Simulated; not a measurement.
# The self-interstitial Si_i (6-fold void) in SiC (P6_3mc) at charge 0

Wanted: the geometry of Si_i (6-fold void) at charge 0 in SiC (P6_3mc), and the states that it brings. We take a cell of 108 host atoms with 1 Si put in.

Calculated with an electronic-structure code; plane-wave PAW DFT, r2SCAN; relaxation and single points of a defect supercell.

### Step 1. The structure

The cell holds 109 atoms: 55 Si and 54 C. Its edges and angles: a = 9.236 Å, b = 9.236 Å, c = 15.108 Å, α = 90.0°, β = 90.0°, γ = 120.0°. It derives from SiC (space group P6_3mc). Nearest the centre at fractional (0.111, 0.222, 0.437): Si109 at 0.00 Å, Si5 at 2.01 Å, Si53 at 2.01 Å, Si17 at 2.01 Å, C8 at 2.01 Å, C56 at 2.01 Å, C20 at 2.01 Å, Si74 at 2.37 Å.

The host's dielectric constants go in as inputs: (7.09, 7.09, 7.35) for the electrons alone, (10.43, 10.43, 10.95) with the ions, computed on the host (DFPT, PBEsol, on the r2SCAN cell), and a cell off the functional's own equilibrium shifts the ionic part.

The cell's shortest repeat is 9.2 Å.

### Step 2. Relaxation, r2SCAN

Random displacements of about 0.05 Å break the site symmetry at the start, so that the relaxation can reach a distorted minimum if there is one. Forces are taken at one point at (¼, ¼, ¼).

File q0.relax/input.yaml:

```yaml
crystal:
  lattice:
    - [3.07866498, 0.0, 0.0]
    - [-1.53933249, 2.66620208, 0.0]
    - [0.0, 0.0, 15.1078644]
  atoms:
    - { symbol: Si, position: [0.33333333, 0.66666667, 0.8329854] }
    - { symbol: Si, position: [0.66666667, 0.33333333, 0.3329854] }
    - { symbol: Si, position: [0.66666667, 0.33333333, 0.66650102] }
    - { symbol: Si, position: [0.33333333, 0.66666667, 0.16650102] }
    - { symbol: Si, position: [0.0, 0.0, 0.49972248] }
    - { symbol: Si, position: [0.0, 0.0, 0.99972248] }
    - { symbol: C, position: [0.0, 0.0, 0.87436694] }
    - { symbol: C, position: [0.0, 0.0, 0.37436694] }
    - { symbol: C, position: [0.33333333, 0.66666667, 0.70799668] }
    - { symbol: C, position: [0.66666667, 0.33333333, 0.20799668] }
    - { symbol: C, position: [0.66666667, 0.33333333, 0.54152848] }
    - { symbol: C, position: [0.33333333, 0.66666667, 0.04152848] }
  supercell: [3, 3, 1]
  defects:
    - { interstitial: { symbol: Si, position: [0.111111, 0.222222, 0.437048] } }
basis:
  ecutwfc: 500
  xc_grid: 2
hamiltonian:
  xc: r2scan
  pseudopotentials: { kind: paw, paw: { folder: soft_1 } }
kpoints:
  mp_grid: { grid: [1, 1, 1], shift: [0.25, 0.25, 0.25] }
scf:
  occupations: { method: fixed }
  max_iter: 80
output:
  forces: true
  charged_corrections:
    epsilon: [7.09, 7.09, 7.35]
    static_epsilon: [10.43, 10.43, 10.95]
relax:
  f_tol: 0.02
  max_steps: 80
  random_displacement: { amplitude: 0.05, seed: 5207 }
checkpoint:
  write: "../q0.relax.run"
  compress: false
  write_wavefunctions: true
  write_every: 100000
```

Command:

```bash
dft run input.yaml --threads 4 --pin off --max-ram 15073MiB --backend cpu --events-out ev --progress --plain --runs-dir out
```

Numbers of over 12 decimals in the logs are rounded to 6 here.

The log of the run:

```text
[... repeated set-up lines and file paths are left out, and long positions are rounded to six places ...]
Engine: dft, aarch64-unknown-linux-gnu
Pseudopotentials: kind: paw
Pseudopotential: Si, paw, valence charge 4, recommended cutoff 500 eV (meta_gga), soft_1/Si.paw
Pseudopotential: C, paw, valence charge 4, recommended cutoff 500 eV (meta_gga), soft_1/C.paw
Functional definition: r2SCAN
  parameter k0 = 0.174
  parameter k1 = 0.065
  parameter a1 = 4.9479
  exchange = r2scan_x(k0 = k0, k1 = k1, a1 = a1)
  correlation = r2scan_c
Crystal: 109 atoms, lattice volume = 1116.095 Å³
Basis set: ecut = 500 eV, 28399 PW (Γ), exchange–correlation on 144×144×240 points (8 copies of the dense FFT grid, shifted against one another)
Bands: 327, of which v1, the nominal top of the filled ones, is band 218 counted from 1 (217 counted from 0)
Symmetry: 1 space group operations
k-points: 1
Non-local potential: Si, projectors of the file, l = 0: 2, l = 1: 2, l = 2: 1
Non-local potential: C, projectors of the file, l = 0: 2, l = 1: 2, l = 2: 1
PAW form: soft (Blöchl's): semilocal exchange-correlation on the pseudo side does not see the compensation charge
PAW frozen core: Si, regenerated for the run's functional (the file was generated under x = pbe(κ = 0.804, μ = 0.219515), c = pbe(β = 0.066725))
PAW frozen core: C, regenerated for the run's functional (the file was generated under x = pbe(κ = 0.804, μ = 0.219515), c = pbe(β = 0.066725))
PAW one-centre angular grid: Si, 302 points (default); XC on 160 Gauss nodes
PAW one-centre angular grid: C, 302 points (default); XC on 219 of its mesh's 2255 points in the sphere
Initial density: superposition of atomic densities (chi_scale 0.1, normalization cell, long waves kept (reshape's long-wave potential 0.13 eV rms))
Initial wavefunctions: pseudopotential atomic-orbital guess
Functional: x = r2scan, c = r2scan; τ floored in thin density (d = 2e-4 eV/Å³)
SCF iter   1: F=—  HF=-48814.060551 eV  |F-HF|=—  |Δ(HF+E_count)|=         —  Δρ=1.32e-1  dr2=2.42e2  dr2_τ=2.75e1  ethr=3.10e-3  ⟨swp⟩=5.0  Hψ=1125  notcnv=0  defer=106
preconditioner: auto → Resta (q_TF=auto, 2.333 Å⁻¹)  ε∞=3.9  [insulator: Δε(μ)=0.302 eV  Ē_g=13.632 eV  n_scr=244 (ndim 8)  ℏωp=23.2 eV  f_vac=0.000  ε∞_Penn≈3.9]
SCF iter   2: F=—  HF=-48754.713612 eV  |F-HF|=—  |Δ(HF+E_count)|=    5.93e1  Δρ=4.84e-2  dr2=2.58e1  dr2_τ=2.75e0  ethr=3.10e-3  ⟨swp⟩=3.0  Hψ=682  notcnv=0  defer=106
SCF iter   3: F=—  HF=-48756.314833 eV  |F-HF|=—  |Δ(HF+E_count)|=    1.60e0  Δρ=2.06e-2  dr2=6.15e0  dr2_τ=1.42e-1  ethr=3.10e-3  ⟨swp⟩=4.0  Hψ=444  notcnv=0  defer=106
SCF iter   4: F=—  HF=-48756.592489 eV  |F-HF|=—  |Δ(HF+E_count)|=   2.78e-1  Δρ=8.75e-3  dr2=2.40e0  dr2_τ=5.16e-2  ethr=1.41e-3  ⟨swp⟩=3.0  Hψ=347  notcnv=0  defer=107
SCF iter   5: F=—  HF=-48756.491716 eV  |F-HF|=—  |Δ(HF+E_count)|=   1.01e-1  Δρ=2.70e-3  dr2=4.99e-1  dr2_τ=3.34e-3  ethr=5.50e-4  ⟨swp⟩=3.0  Hψ=341  notcnv=0  defer=107
SCF iter   6: F=—  HF=-48756.455247 eV  |F-HF|=—  |Δ(HF+E_count)|=   3.65e-2  Δρ=1.59e-3  dr2=5.43e-2  dr2_τ=9.79e-4  ethr=1.14e-4  ⟨swp⟩=4.0  Hψ=230  notcnv=0  defer=107
SCF iter   7: F=—  HF=-48756.454100 eV  |F-HF|=—  |Δ(HF+E_count)|=   1.15e-3  Δρ=5.24e-4  dr2=7.32e-3  dr2_τ=1.94e-4  ethr=1.24e-5  ⟨swp⟩=4.0  Hψ=394  notcnv=0  defer=107
SCF iter   8: F=—  HF=-48756.453631 eV  |F-HF|=—  |Δ(HF+E_count)|=   4.69e-4  Δρ=1.69e-4  dr2=1.17e-3  dr2_τ=3.14e-5  ethr=1.68e-6  ⟨swp⟩=3.0  Hψ=549  notcnv=0  defer=107
SCF iter   9: F=—  HF=-48756.453577 eV  |F-HF|=—  |Δ(HF+E_count)|=   5.40e-5  Δρ=5.09e-5  dr2=6.82e-5  dr2_τ=2.00e-6  ethr=2.68e-7  ⟨swp⟩=3.0  Hψ=345  notcnv=0  defer=107
SCF iter  10: F=-48756.453571 eV  HF=-48756.453574 eV  |F-HF|=3.32e-6  |Δ(HF+E_count)|=   2.56e-6  Δρ=1.57e-5  dr2=5.36e-6  dr2_τ=3.12e-7  ethr=2.29e-9  ⟨swp⟩=4.0  Hψ=1155  notcnv=0
SCF 1 converged in 10 iterations: F = -48756.453571 eV  dr2 = 5.36e-6
  greatest PAW one-centre occupation: 0.792 electrons in one spin orbital (limit 2), on the Si atom at site 108 (counted from 0), in its partial waves of l = 0
relax step   1: F+E_penalty+E_count = -48756.45357075 eV  Δ(F+E_penalty+E_count) = +0.000e0 eV  max|allowed force component| = 6.572e0 eV/Å  Δτ_max = 0.0000 Å  (10 SCF iters, dr2 threshold 1.00e-5 eV, accepted)
[... the SCF cycles and remarks between the steps are left out from here to the last step ...]
relax step   2: F+E_penalty+E_count = -48762.49190559 eV  Δ(F+E_penalty+E_count) = -6.038e0 eV  max|allowed force component| = 3.269e0 eV/Å  Δτ_max = 0.1376 Å  (7 SCF iters, dr2 threshold 1.00e-4 eV, accepted)
relax step   3: F+E_penalty+E_count = -48764.54950485 eV  Δ(F+E_penalty+E_count) = -2.058e0 eV  max|allowed force component| = 1.079e0 eV/Å  Δτ_max = 0.2000 Å  (6 SCF iters, dr2 threshold 1.00e-4 eV, accepted)
relax step   4: F+E_penalty+E_count = -48764.83730085 eV  Δ(F+E_penalty+E_count) = -2.878e-1 eV  max|allowed force component| = 9.129e-1 eV/Å  Δτ_max = 0.2000 Å  (5 SCF iters, dr2 threshold 1.00e-4 eV, accepted)
relax step   5: F+E_penalty+E_count = -48764.90084711 eV  Δ(F+E_penalty+E_count) = -6.355e-2 eV  max|allowed force component| = 1.039e-1 eV/Å  Δτ_max = 0.0523 Å  (4 SCF iters, dr2 threshold 9.09e-5 eV, accepted)
relax step   6: F+E_penalty+E_count = -48764.90496831 eV  Δ(F+E_penalty+E_count) = -4.121e-3 eV  max|allowed force component| = 4.054e-2 eV/Å  Δτ_max = 0.0085 Å  (6 SCF iters, dr2 threshold 6.74e-7 eV, accepted)
relax step   7: F+E_penalty+E_count = -48764.90565697 eV  Δ(F+E_penalty+E_count) = -6.887e-4 eV  max|allowed force component| = 2.001e-2 eV/Å  Δτ_max = 0.0040 Å  (6 SCF iters, accepted)
SCF iter   1: F=—  HF=-48764.906240 eV  |F-HF|=—  |Δ(HF+E_count)|=         —  Δρ=7.52e-5  dr2=9.05e-5  dr2_τ=3.14e-5  ethr=1.71e-7  ⟨swp⟩=5.0  Hψ=624  notcnv=0  defer=107
SCF iter   2: F=—  HF=-48764.905784 eV  |F-HF|=—  |Δ(HF+E_count)|=   4.55e-4  Δρ=3.83e-5  dr2=1.76e-5  dr2_τ=2.09e-7  ethr=2.08e-8  ⟨swp⟩=3.0  Hψ=553  notcnv=0  defer=105
SCF iter   3: F=—  HF=-48764.905785 eV  |F-HF|=—  |Δ(HF+E_count)|=   2.32e-7  Δρ=1.29e-5  dr2=4.18e-6  dr2_τ=5.85e-8  ethr=4.03e-9  ⟨swp⟩=2.0  Hψ=440  notcnv=0  defer=105
SCF iter   4: F=—  HF=-48764.905784 eV  |F-HF|=—  |Δ(HF+E_count)|=   6.24e-8  Δρ=4.05e-6  dr2=2.65e-7  dr2_τ=6.81e-9  ethr=9.59e-10  ⟨swp⟩=2.0  Hψ=297  notcnv=0  defer=105
SCF iter   5: F=-48764.905785 eV  HF=-48764.905785 eV  |F-HF|=1.47e-8  |Δ(HF+E_count)|=   5.22e-8  Δρ=1.25e-6  dr2=3.66e-8  dr2_τ=8.51e-10  ethr=2.29e-11  ⟨swp⟩=5.0  Hψ=1082  notcnv=0
SCF 8 converged in 5 iterations: F = -48764.905785 eV  dr2 = 3.66e-8
relax step   8: F+E_penalty+E_count = -48764.90578452 eV  Δ(F+E_penalty+E_count) = -1.276e-4 eV  max|allowed force component| = 1.280e-2 eV/Å  Δτ_max = 0.0017 Å  (5 SCF iters, accepted)
NSCF: frozen V_eff on 1 k-points
the band table was solved once a step of the walk had ended and its energy, with any forces and stress, was formed, with the checks that follow a solve (1753 applications of the Hamiltonian). They found nothing against the state; [...]
iter 1 solved again at ethr=8.36e-12 eV; its pass at ethr=3.10e-3 eV (dr2=3.65e-8 eV) is discarded
SCF iter   1: F=—  HF=-48764.905785 eV  |F-HF|=—  |Δ(HF+E_count)|=         —  Δρ=1.25e-6  dr2=3.66e-8  dr2_τ=8.51e-10  ethr=8.36e-12  ⟨swp⟩=1.0  Hψ=911  notcnv=0
SCF iter   2: F=-48764.905785 eV  HF=-48764.905785 eV  |F-HF|=2.71e-9  |Δ(HF+E_count)|=   2.51e-9  Δρ=7.50e-7  dr2=6.06e-9  dr2_τ=1.27e-10  ethr=8.36e-12  ⟨swp⟩=3.0  Hψ=713  notcnv=0
SCF 9 converged in 2 iterations: F = -48764.905785 eV  dr2 = 6.06e-9
NSCF: frozen V_eff on 1 k-points
the band table was solved once a step of the walk had ended and its energy, with any forces and stress, was formed, with the checks that follow a solve (1066 applications of the Hamiltonian). They found nothing against the state; [...]
SCF converged after 2 iterations
Free energy (F): -48764.905785 eV
Harris-Foulkes:  -48764.905785 eV  (|F-HF|=2.71e-9)
Internal energy: -48764.905785 eV  (E = F + TS)
E sigma→0 (E₀):  -48764.905785 eV
Fermi energy:    12.094052 eV
--- Per-component energies (eV) ---
  E_band       = 1435.322830
  E_kinetic    = 7280.954914
  E_local      = -5095.339025  (includes V_loc(G=0)·N_el)
  E_nonlocal   = 2404.596215
  E_hartree    = 1740.814711
  E_xc         = -5540.911887
  E_vxc        = -6429.350568  (∫ρ·V_xc dr)
  E_paw        = -33993.212555  (= ΣΔE_a)
  E_vpaw       = -506.839513  (= ΣTr[D̂ρ^β])
  E_aug_tail   = 0.000814  (compensation charges beyond the density's cutoff)
  E_vtau       = 299.670563  (kinetic-family band-sum trace: ∫τ·v_τ [+ j·A + Jᵃ·Aᵃ] dr)
  E_ewald      = -15556.267362
  E_core_change = -5.541610  (= ΣΔE_core)
  E_smearing   = -0.000000  (= −TS)
  E_closure    = -0.000000  (closes the sum)
  Σ components = -48764.905785   (vs F -48764.905785, Δ=0.00e0)
--- Forces (eV/Å), atoms counted from 1 ---
  atom   1  Si    -0.00061738     0.00003727    -0.00184574
  atom   2  Si    -0.00484301     0.00135980     0.00149915
  [... 2 atoms left out ...]
  atom   5  Si     0.00008967    -0.00941680    -0.00058767
  [... 2 atoms left out ...]
  atom   8  C      0.00599809    -0.00057815     0.00120089
  [... 5 atoms left out ...]
  atom  14  Si    -0.01279392     0.00376756    -0.00479399
  [... 2 atoms left out ...]
  atom  17  Si    -0.00305964     0.00151717     0.00082519
  [... 2 atoms left out ...]
  atom  20  C      0.00297936    -0.00225285    -0.00185808
  [... 32 atoms left out ...]
  atom  53  Si     0.00711671     0.00366384    -0.00265880
  [... 2 atoms left out ...]
  atom  56  C      0.00345101    -0.00454586     0.00218063
  [... 17 atoms left out ...]
  atom  74  Si    -0.00774205     0.00844193    -0.00359096
  [... 34 atoms left out ...]
  atom 109  Si    -0.00184365     0.00176568     0.00111254
  max |Σ_I F_I| component: 1.72e-2 eV/Å
--- Band table (eV) ---
  k-point 0: bands = ["-7.1428", "-6.2099", "-6.0162", "-5.9048", [... 319 left out ...] "18.2371", "18.2926", "18.3050", "18.3305"]
--- Relaxed structure (8 steps of the walk, 8 accepted, 0 SCFs on fresh bases) ---
  F+E_penalty+E_count = -48764.90578452 eV   max|allowed force component| = 1.280e-2 eV/Å
  atoms:
    - { symbol: Si, position: [0.112690, 0.221344, 0.834325] }
    - { symbol: Si, position: [0.230352, 0.098506, 0.322793] }
    [... 2 atoms left out ...]
    - { symbol: Si, position: [-0.003053, -0.000657, 0.507769] }
    [... 2 atoms left out ...]
    - { symbol: C, position: [-0.004234, 0.000585, 0.372679] }
    [... 5 atoms left out ...]
    - { symbol: Si, position: [0.228550, 0.466293, 0.323793] }
    [... 2 atoms left out ...]
    - { symbol: Si, position: [-0.001639, 0.332899, 0.508347] }
    [... 2 atoms left out ...]
    - { symbol: C, position: [-0.002368, 0.333590, 0.372579] }
    [... 32 atoms left out ...]
    - { symbol: Si, position: [0.332579, 0.334571, 0.507628] }
    [... 2 atoms left out ...]
    - { symbol: C, position: [0.329405, 0.334122, 0.372557] }
    [... 17 atoms left out ...]
    - { symbol: Si, position: [0.865222, 0.102355, 0.323884] }
    [... 34 atoms left out ...]
    - { symbol: Si, position: [0.108855, 0.222250, 0.410035] }
```

Elapsed: 3.9 min, on 4 threads of Arm Neoverse V2, shared host; peak memory 2.9 GiB; 15 min of CPU time.

The steps of the relaxation:

| step | energy less that of the first step (eV) | largest force component (eV/Å) |
| --- | --- | --- |
| 1 | 0.0000 | 6.5718 |
| 2 | -6.0383 | 3.2689 |
| 3 | -8.0959 | 1.0794 |
| 4 | -8.3837 | 0.9129 |
| 5 | -8.4473 | 0.1039 |
| 6 | -8.4514 | 0.0405 |
| 7 | -8.4521 | 0.0200 |
| 8 | -8.4522 | 0.0128 |

The atoms that moved most (Å, from the sites as typed, ahead of the random displacement, the mean shift of all atoms taken out):

```csv
atom,dx,dy,dz,length
Si109,-0.020,0.003,-0.408,0.409
Si74,-0.177,-0.067,-0.138,0.234
Si14,-0.042,0.177,-0.139,0.229
Si2,0.134,-0.098,-0.154,0.227
Si17,-0.012,-0.001,0.130,0.131
Si5,-0.024,-0.003,0.121,0.124
Si53,-0.012,0.013,0.119,0.121
C83,-0.061,-0.031,0.085,0.109
```

The largest force component ends at 0.0128 eV/Å, within the tolerance of 0.02 eV/Å. The energy fell by 8.45 eV, counted from the randomly displaced start.

Neighbours of Si109 at the end:

```
atom  distance (Å)
 C56         1.853
  C8         1.861
 C20         1.868
Si17         2.310
 Si5         2.315
Si53         2.319
Si74         2.343
Si14         2.347
 Si2         2.363
```

[end of part 1 of 2]

[Logs are printed without paths, hosts, clocks, repeated set-up lines and the standing remarks that a program may print on its own settings, such as how far it seeks lower states.]

[Hosts, paths, dates, database ids (printed as entryN), source tags and the programs' standing remarks are cut or masked in the printed files.]

[A defect's name tells the site on which it was built; relaxed atoms can leave that site.]

[For some hosts the program warned that the k-mesh of the response run may be too coarse for force constants and the static dielectric constant; such warnings are not shown here.]
